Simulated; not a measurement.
# The substitutional impurity I_F in LiF (Fm-3m) at charge +1, part 3 of 3

One charge state (+1) of a substitutional impurity in LiF (Fm-3m), run in a cell of 54 host atoms with 1 F taken out and 1 I put in.

Plane-wave PAW DFT, PBEsol and HSE06; relaxation and single points of a defect supercell at fixed charge in a uniform background.

So far. Step 5 (Levels and charges at this geometry): Under HSE06 at the zone centre alone, the highest filled state is spin down, spread over 4 of 54 atoms, and the lowest empty one, 1.64 eV above it, is spin down, spread over 3 of 54 atoms.

## 5. Levels and charges at this geometry (continued)

Level of this step: plane-wave PAW DFT, HSE06; single point of a supercell at fixed charge in a uniform background; PAW set soft_1.

Valence density in the ac plane at fractional y = 0.500, through the centre, with atoms of F and I within 0.45 Å of it. It is the smooth field of the valence electrons, not physical close to the nuclei.

Values in e/Å³, 13 rows by 16 columns, each cell a mean:
```
 0  1  1  0  0  0  0  1  0  0  0  0  1  1  0  0
 0  2  7  3  0  0  1  6  6  1  0  0  4  7  2  0
 0  1  6  6  1  0  0  3  7  2  0  0  1  7  4  0
 0  0  0  1  0  0  0  0  1  1  0  0  0  0  1  0
 0  0  0  0  0  0  0  1  0  0  0  0  0  0  0  0
 0  2  4  1  0  0  2  6  4  1  0  0  2  4  1  0
 0  2  9  5  1  0  1  8 12  4  0  0  2  9  6  1
 0  0  1  2  0  0  0  1  3  2  1  0  0  1  2  1
 0  0  0  0  0  0  0  0  0  0  0  0  0  0  0  0
 0  1  1  0  0  0  1  1  1  0  0  0  1  1  0  0
 0  2  9  5  1  0  1  7  8  1  0  0  4 10  3  0
 0  0  3  4  1  0  0  2  5  2  0  0  1  4  3  0
 0  0  0  0  0  0  0  0  0  0  0  0  0  0  0  0
```
Columns run along a (8.5 Å), rows up along c (8.5 Å). Atoms in or near the plane, at fractional coordinates: F at (0.17, 0.16), F at (0.15, 0.50), F at (0.17, 0.83), F at (0.50, 0.16), I at (0.50, 0.50), F at (0.50, 0.84), F at (0.83, 0.17), F at (0.84, 0.50), F at (0.83, 0.84).

## 6. Single point on the relaxed structure

The energy is taken again at one point at (¼, ¼, ¼), on the same structure.

The sampling is now one point at (¼, ¼, ¼).

File qp1_M1.hybq/input.yaml:

```yaml
crystal:
  checkpoint: "../qp1_M1.hrelax.run"
  host: checkpoint
total_charge: 1
basis:
  ecutwfc: 420
  xc_grid: 2
hamiltonian:
  xc: hse06
  pseudopotentials: { kind: paw, paw: { folder: soft_1 } }
kpoints:
  mp_grid: { grid: [1, 1, 1], shift: [0.25, 0.25, 0.25] }
magnetization:
  spin_polarized: true
  initial_magnetization: 1
  spin_locking: { lock_magnetization: hard }
scf:
  occupations: { method: fermi_dirac, width: 0.01 }
  max_iter: 60
output:
  forces: true
  charged_corrections:
    epsilon: 2.09
    static_epsilon: 9.46
    defect_position: [0.5, 0.5, 0.5]
  eigenvalues: true
checkpoint:
  read: "../qp1_M1.hrelax.run"
  write: "../qp1_M1.hybq.run"
  compress: false
  write_wavefunctions: false
  write_every: 100000
```

Launch:

```sh
$ dft run input.yaml --threads 4 --pin off --max-ram 14131MiB --backend cpu --events-out ev --progress --plain --runs-dir out
```

Numbers of over 12 decimals in the logs are rounded to 6 here.

The program printed:

```text
[...]
Warning: kpoints.mp_grid.shift: disabling space-group detection — at a shift other than 0 and half a step a hybrid functional's run that is held to the crystal's symmetry can end above its lowest state, and by default nothing tells of it, so the full k-mesh [...]
[...]
Crystal: 54 atoms, lattice volume = 434.138 Å³
Basis set: ecut = 420 eV, 8441 PW (Γ), exchange–correlation on 120×120×120 points (8 copies of the dense FFT grid, shifted against one another)
Bands: 194, of which v1, the nominal top of the filled ones, is band 140 counted from 1 (139 counted from 0)
Symmetry: 1 space group operations
k-points: 1
[...]
Frozen-core exchange: fock
[...]
SCF iter   5: F=-34142.187932 eV  HF=-34142.187945 eV  |F-HF|=1.33e-5  |Δ(HF+E_count)|=   9.14e-5  Δρ=7.03e-5 (↑7.03e-5 ↓6.43e-5)  dr2=2.89e-5  dr2_m=9.70e-6  M=1.000 μB ∫|m|=1.158 μB  ethr=1.14e-7  ⟨swp⟩=4.0  Hψ=833  notcnv=0  defer=6
[...]
--- Forces (eV/Å), atoms counted from 1 ---
  atom   1  Li     0.00067330     0.00021727     0.00065901
  atom   2  F      0.00307017     0.00410004     0.00493431
  [... 9 atoms left out ...]
  atom  12  F     -0.00527286    -0.00473936    -0.00927934
  [... 11 atoms left out ...]
  atom  24  F     -0.00405803    -0.00852643    -0.00770302
  [... 3 atoms left out ...]
  atom  28  I     -0.00039414     0.00044212    -0.00057397
  atom  29  Li    -0.00876632    -0.00673443    -0.00582867
  [... 3 atoms left out ...]
  atom  33  Li     0.00134839     0.01712608    -0.00249963
  [... 1 atom left out ...]
  atom  35  Li    -0.01974056    -0.00476369     0.00525213
  [... 8 atoms left out ...]
  atom  44  F      0.00209773     0.00605635     0.00758776
  atom  45  Li     0.01975750    -0.00033955    -0.00425620
  [... 1 atom left out ...]
  atom  47  Li    -0.00441647    -0.01750052     0.00809969
  [... 3 atoms left out ...]
  atom  51  Li     0.01379853     0.01522551     0.00630917
  [... 3 atoms left out ...]
  max |Σ_I F_I| component: 2.52e-5 eV/Å
[...]
E_corr1          = +1.314032  (monopole, q²α_M/2εL)
[...]
--- Band table (eV) ---
[...]
[key lines of the parts left out:]
Magnetization: 1.0000 μB (140.0000 up, 139.0000 down)
Free energy (F): -34142.190404 eV
Fermi energy:    3.735388 (↑ 7.468108, ↓ 3.735388) eV
```

Wall time 3 min (4 threads of Arm Neoverse V1, shared host); peak memory 2 GiB; 11 min of CPU time.

Under HSE06 at one point at (¼, ¼, ¼) the largest force component on this structure is 0.02 eV/Å. Filled and empty levels lie 1.64 eV apart.

The largest moments in the atoms' spheres: I28 0.35, F12 0.05, F44 0.05, F24 0.05, F32 0.05, F30 0.03 μB.

From the caveats of place-levels on the HSE06 run of this state at one point at (¼, ¼, ¼), each cut to its opening words:

- charge +1 (1 μB): how wide its charge is, is not read beside other atoms or cores, and a band state would take no correction
- charge +1 (1 μB): its alignment with the host at atomic sites is doubtful: the cell is too small to show whether the defect's potential has decayed: take a larger one
- charge +1 (1 μB): flagged: stability check not made

## 7. Results

```json
{"charge": "+1", "total moment": "1.00 μB, locked in the input", "energy gained in the first finished relaxation of this state as set up": "6.16 eV, from the randomly displaced start", "largest displacement from the ideal sites (HSE06)": "0.43 Å, counted against the far atoms", "neighbours of I28 (HSE06)": "Li 2.39, Li 2.39, Li 2.39, Li 2.40, Li 2.40, Li 2.40 Å", "correction by place-levels, image charge and alignment (HSE06)": "1.17 eV", "move of I28 off its site": "0.01 Å", "highest filled state at the first k-point": "spin down, spread over 4 of 54 atoms", "lowest empty state at the first k-point": "1.64 eV above it, spin down, spread over 3 of 54 atoms", "largest moment in an atom's sphere": "0.35 μB on I28, 0.0 Å from the centre", "largest contact hyperfine coupling": "157 MHz (19F, F12)"}
```

At charge +1 the cell relaxes by 6.16 eV from its start (a figure that depends in part on that start) in its first finished relaxation; after the last one (HSE06) atoms stand up to 0.43 Å from the ideal sites; at the first k-point the highest filled state is spread over 4 of 54 atoms and the lowest empty one lies 1.64 eV above it. place-levels (HSE06) holds charge +1 at 1 μB, and puts (+1/0) at 3.44 eV above the valence top, with a gap of 11.55 eV. The energy fell by 6.164 eV from the randomly displaced start; against the sites as typed, Li29 ends farthest off, by 0.43 Å, once the mean shift is taken out. Under HSE06, from the first step to the last the energy fell by 0.006 eV, and the largest move was 0.013 Å (Li35 and 1 other atom alike). Fixed occupations did not converge here, and a width of 0.01 eV did. Keep in mind: one k-point off the zone centre stands for the whole zone; the images are only 8.5 Å apart; spin–orbit coupling, which can matter with heavy atoms, is left out.

[Logs are printed without paths, hosts, clocks, repeated set-up lines and the standing remarks that a program may print on its own settings, such as how far it seeks lower states.]

[Hosts, paths, dates, database ids (printed as entryN), source tags and the programs' standing remarks are cut or masked in the printed files.]

[A defect's name tells the site on which it was built; relaxed atoms can leave that site.]

[For some hosts the program warned that the k-mesh of the response run may be too coarse for force constants and the static dielectric constant; such warnings are not shown here.]
